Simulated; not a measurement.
# AlN (F-43m) under uniaxial strain along [110], part 3 of 3

Wanted: the shifts of the zone-centre modes of AlN (F-43m) with strain.

DFT PBE, scalar-relativistic, plane waves, PAW; PAW set soft_1.

So far, highest optical mode at the zone centre (no LO-TO term) (cm⁻¹): step 4 (zone-centre response at rest) 635; step 6 (strain 4 %) 638.

### 7. Relaxation of a member: uniaxial strain of -4 % along [110] (continued)

Step by step:

```tsv
step	energy less that of the first step (eV)	largest force component (eV/Å)	pressure (GPa)	volume (Å³)
1	0.0000	0.1026	5.61	20.75
2	-0.0005	0.0751	5.10	20.79
3	-0.0007	0.0146	4.65	20.83
4	-0.0007	0.0002	4.65	20.83
5	-0.0007	0.0003	4.66	20.83
6	-0.0007	0.0000	4.65	20.83
7*	-0.0008	0.0000	4.67	20.83
8	-0.0008	0.0000	4.65	20.83
9*	-0.0008	0.0000	4.65	20.83
```

Relaxation steps marked * repeat the geometry before them on a plane-wave basis chosen anew for their cell, so energy and pressure can jump there.

Forces are held to the 4 operations that the run works with; a distortion that breaks them can't arise in this run.

```tsv
conventional cell, symmetrised	before	after	change
a (Å)	2.989	2.989	-0.0 %
b (Å)	3.102	3.098	-0.1 %
c (Å)	4.477	4.500	+0.5 %
volume (Å³/atom)	10.38	10.42	+0.4 %
```

The relaxed structure:

```
N Al
1.0
    -0.03876    2.15196    2.25016
     2.15196   -0.03876    2.25016
     2.11321    2.11321    0.00000
N Al
1 1
Direct
  0.25239 0.25239 0.24761
  0.99761 0.99761 0.00239
```

This step gave:

* pressure: 4.654 GPa
* gap on the k-mesh: 3.008 eV
* volume per atom: 10.42 Å³

The largest force component left is 0.018 meV/Å.

### 8. Zone-centre modes of the member: uniaxial strain of -4 % along [110]

The zone-centre modes follow for uniaxial strain of -4 % along [110].

The input, input.yaml:

```yaml
crystal:
  lattice:
    - [-0.0387557769, 2.151963673, 2.2501574862]
    - [2.151963673, -0.0387557769, 2.2501574862]
    - [2.113207896, 2.113207896, 0.0]
  atoms:
    - { symbol: "N", position: [0.2523927993, 0.2523927993, 0.2476072007] }
    - { symbol: Al, position: [-0.0023927993, -0.0023927993, 0.0023927993] }
kpoints:
  mp_grid: { grid: [12, 12, 12] }
hamiltonian:
  xc: pbe
  pseudopotentials: { kind: paw, paw: { folder: soft_1 } }
scf:
  occupations: { method: fixed }
output:
  eigenvalues: true
phonons:
  method: dfpt
```

Launch:

```console
$ dft run input.yaml --threads 4 --pin off --max-ram 10240MiB --backend cpu --events-out ev --progress --plain --runs-dir out
```

Numbers of over 12 decimals in the logs are rounded to 6 here.

Log:

```text
[...]
Crystal: 2 atoms, lattice volume = 20.834 Å³
Basis set: ecut = 420 eV, 403 PW (Γ), exchange–correlation on 48×48×48 points (8 copies of the dense FFT grid, shifted against one another)
Bands: 8, of which v1, the nominal top of the filled ones, is band 4 counted from 1 (3 counted from 0)
Symmetry: 4 space group operations
k-points: 476 of 1728 (irreducible under 2 space group operations, time reversal used)
[...]
SCF converged after 9 iterations
Free energy (F): -924.180626 eV
[...]
Internal energy: -924.180626 eV  (E = F + TS)
E sigma→0 (E₀):  -924.180626 eV
Fermi energy:    7.223264 eV
[...]
--- Band table (eV; the first three rows and the last of 476) ---
[...]
ASR residual: 4.170e-5 → 0.000e0 eV/Å²; symmetrization residual: 1.461e-7 eV/Å²
  ASR residual per site (eV/Å²): 1.89e-5 4.17e-5
  Γ frequencies (cm⁻¹): 0.00 0.00 0.00 636.99 656.78 669.58
[...]
```

It took 6.4 s on 4 threads of Arm Neoverse V2, shared host; peak memory 0.48 GiB; 23 s of CPU time.

This step gave:

```
sum-rule residual before enforcement                    : 4.17e-5 eV/Å²
highest optical mode at the zone centre (no LO-TO term) : 669.6 cm⁻¹
lowest optical zone-centre mode                         : 637.0 cm⁻¹
```

Without the LO-TO term. Patterns of degenerate modes are one choice out of their space. Modes at Γ, with each element's share of the kinetic energy:

```tsv
mode	frequency (cm⁻¹)	symmetry	N %	Al %
1	0.0	acoustic	34	66
2	0.0	acoustic	34	66
3	0.0	acoustic	34	66
4	637.0	B2	66	34
5	656.8	B1	66	34
6	669.6	A1	66	34
```

Without the LO-TO term the lowest optical mode is real, 637 cm⁻¹, and the highest lies at 669.6 cm⁻¹.

For the highest optical mode at the zone centre (no LO-TO term), step 4 gave 635 cm⁻¹; this run, with strain -4 %, gives 670 cm⁻¹ (+5 %).

### 9. The series together

The members are set side by side, also those not shown above.

Stress is positive in compression; energies are extrapolated to zero smearing, and E0 is that at rest; the edges not held and the atoms are relaxed in each cell. State of the crystal along the series:

```tsv
strain (%)	stress along the axis (GPa)	free strain along [-110] (%)	free strain along [001] (%)	E - E0 (meV/atom)	gap on mesh (eV)
-4	13.96	-0.4788	2.221	18.06	3.008
-3	10.16	-0.3679	1.697	9.92	3.093
-2	6.57	-0.2514	1.152	4.301	3.171
-1	3.188	-0.1287	0.5867	1.046	3.244
0	-6.41e-4	0	0	0	3.311
1	-2.998	0.1352	-0.6093	0.9946	3.242
2	-5.814	0.2767	-1.244	3.911	3.172
3	-8.454	0.4243	-1.903	8.609	3.102
4	-10.92	0.5787	-2.59	14.95	3.032
```

Without the LO-TO term; optical modes are counted from below at rest and tracked from member to member by their patterns, and modes that stay within 0.3 cm⁻¹ of each other stand once; labels, where given, are those at rest; the edges not held and the atoms are relaxed in each cell. Optical modes along the series:

```tsv
strain (%)	optical mode 1 T2, moving along [001] (cm⁻¹)	optical mode 2 T2, moving along [110] (cm⁻¹)	optical mode 3 T2, moving along [-110] (cm⁻¹)
-4	669.6	656.8	637
-3	660.9	652.3	636.2
-2	652.3	647.3	635.7
-1	643.8	641.6	635.4
0	635.4	635.4	635.4
1	627	628.6	635.6
2	618.8	621.2	636
3	610.6	613.4	636.8
4	602.6	605.1	637.7
```

Value and slope at zero strain of a cubic (a lower polynomial where under five rows exist) through the rows within 2 % of rest. Slopes at rest:

```tsv
mode	frequency (cm⁻¹)	shift per percent of strain (cm⁻¹)	shift per GPa of compressive stress (cm⁻¹)
optical mode 1 T2, moving along [001]	635.4	-8.4	2.72
optical mode 2 T2, moving along [110]	635.4	-6.53	2.11
optical mode 3 T2, moving along [-110]	635.4	0.09	-0.03
```

### 10. Results

| Property | Result |
| --- | --- |
| members | 9 |
| highest optical mode at the zone centre (no LO-TO term), at rest | 635.4 cm⁻¹ |
| Young’s modulus along [110] | 309 GPa |
| optical mode 1 T2, moving along [001], shift per percent | -8.40 cm⁻¹ |
| optical mode 2 T2, moving along [110], shift per percent | -6.53 cm⁻¹ |
| optical mode 3 T2, moving along [-110], shift per percent | 0.09 cm⁻¹ |

What this shows: The stress changes by 3.09 GPa for each percent, a Young’s modulus of 309 GPa along [110]. For each percent the free edges respond with 0.13 % along [-110] and -0.60 % along [001]. The strain lowers the symmetry: the level at 635.4 cm⁻¹ splits, into 669.6, 656.8 and 637.0 cm⁻¹ at -4 %. Within 2 % of rest optical mode 3 T2, moving along [-110] bends away from a straight line, so a single slope holds only near rest. The fastest shift in the table of slopes is -8.4 cm⁻¹ for each percent (optical mode 1 T2, moving along [001]), or 2.7 cm⁻¹ for each GPa of compressive stress. For small strain, the measured shift of a line that Raman or infrared light can see, divided by its slope, estimates the stress, if the state of stress is of this kind. For infrared-active modes these slopes hold for the transverse lines; longitudinal ones carry the field and shift otherwise. These are harmonic frequencies at zero temperature: anharmonic shifts, linewidths and thermal expansion are left out. Only the zone centre was solved, so an instability at another wavevector cannot show here.

[Logs are printed without paths, hosts, clocks, repeated set-up lines and the standing remarks that a program may print on its own settings, such as how far it seeks lower states.]

[Hosts, paths, dates, database ids (printed as entryN), source tags and the programs' standing remarks are cut or masked in the printed files.]
